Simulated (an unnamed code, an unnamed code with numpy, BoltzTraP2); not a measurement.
# MgO: Seebeck coefficient, 900 K against p-type doping, fitted and tested on a withheld row

System: MgO, 1 Mg and 1 O in the cell, space group P-6m2. Cell as run: a = 2.909, b = 2.909, c = 2.657 Å, angles 90.0, 90.0, 120.0°, 2 atoms. From the study “Carriers in MgO”.

Method: DFT PBEsol, scalar-relativistic, plane waves, PAW (unnamed code). Settings shared by all rows: cutoff 420 eV. Semilocal functionals usually give gaps that are too small, and light masses that are too light along with them.

Boltzmann transport in rigid bands with a constant relaxation time, without phonon drag. Mean of the diagonal.

Computed values, one withheld:

```
p-type doping (cm⁻³)  Seebeck coefficient, 900 K (μV/K)
            1.000e17                             1109.6
            1.000e18                              911.2
            3.000e18                              816.5
            1.000e19                              712.8
            3.000e19                              618.1
            1.000e20                              514.5
            3.000e20                                  ?
            1.000e21                              317.0
```

Q: What Seebeck coefficient, 900 K should the row at p-type doping = 3.000e20 cm⁻³ hold? Fit a suitable law to the other rows.

**Law.** For a non-degenerate semiconductor the Seebeck coefficient moves by (k/e) ln 10 = 198 μV/K for each decade of carriers, a straight line in log10 n. Only rows with |S| over 200 μV/K (a picked bound, near the onset of degeneracy) and past any maximum of |S| are used. In symbols, S = c0 + c1 log10 n, with Seebeck coefficient, 900 K in μV/K.

**Fit.** Least squares on 7 rows: the means are 18.9934 for log10 n and 714.243 for the value; the sums about the means are Sxx = 10.5008 and Sxy = -2081.24. So c1 = Sxy/Sxx = -198.199 and c0 = 714.243 − c1 × 18.9934 = 4478.72.

```
p-type doping (cm⁻³)  log10 n  computed      fit  computed − fit
            1.000e17       17    1109.6  1109.34            0.26
            1.000e18       18     911.2   911.14            0.06
            3.000e18   18.477     816.5   816.60           -0.10
            1.000e19       19     712.8   712.94           -0.14
            3.000e19   19.477     618.1   618.40           -0.30
            1.000e20       20     514.5   514.74           -0.24
            1.000e21       21     317.0   316.54            0.46
```

The slope is -198 μV/K a decade, 100 % of the non-degenerate 198.

**Prediction.** At p-type doping = 3.000e20 cm⁻³, log10 n = 20.477, so the law predicts 420.20 μV/K. The computed value is 420.0 μV/K, 0.20 below the prediction (under 0.1 % of it). The row lies between fitted rows, so this is an interpolation. The miss is smaller than the rms residual of the fit, 0.26.

Wall times in the study that this comes from, which may hold more runs than are used here (unnamed code, PBEsol, MgO, 2 atoms, cutoff 420 eV), all on 2 threads of Arm Neoverse V2, shared host:

| run | k-mesh | dense mesh | runs | wall time |
| --- | --- | --- | --- | --- |
| SCF | 9×9×6 | – | 1 | 0.66 s |
| cell relaxation | 9×9×8 | – | 2 | 1.9 to 7.5 s each |
| SCF | 9×9×8 | – | 1 | 0.82 s |
| SCF, dense-mesh levels and bands, from a saved state | 9×9×8 | 18×18×18 | 1 | 4.8 s |
| SCF and states at listed k-points, from a saved state | 9×9×8 | – | 1 | 2.6 s |

[Launcher and loader lines and one remark on files are left out of these logs.]

[Logs are printed without paths, hosts, clocks, repeated set-up lines and the standing remarks that a program may print on its own settings, such as how far it seeks lower states.]

[Hosts, paths, dates, database ids (printed as entryN), source tags and the programs' standing remarks are cut or masked in the printed files.]
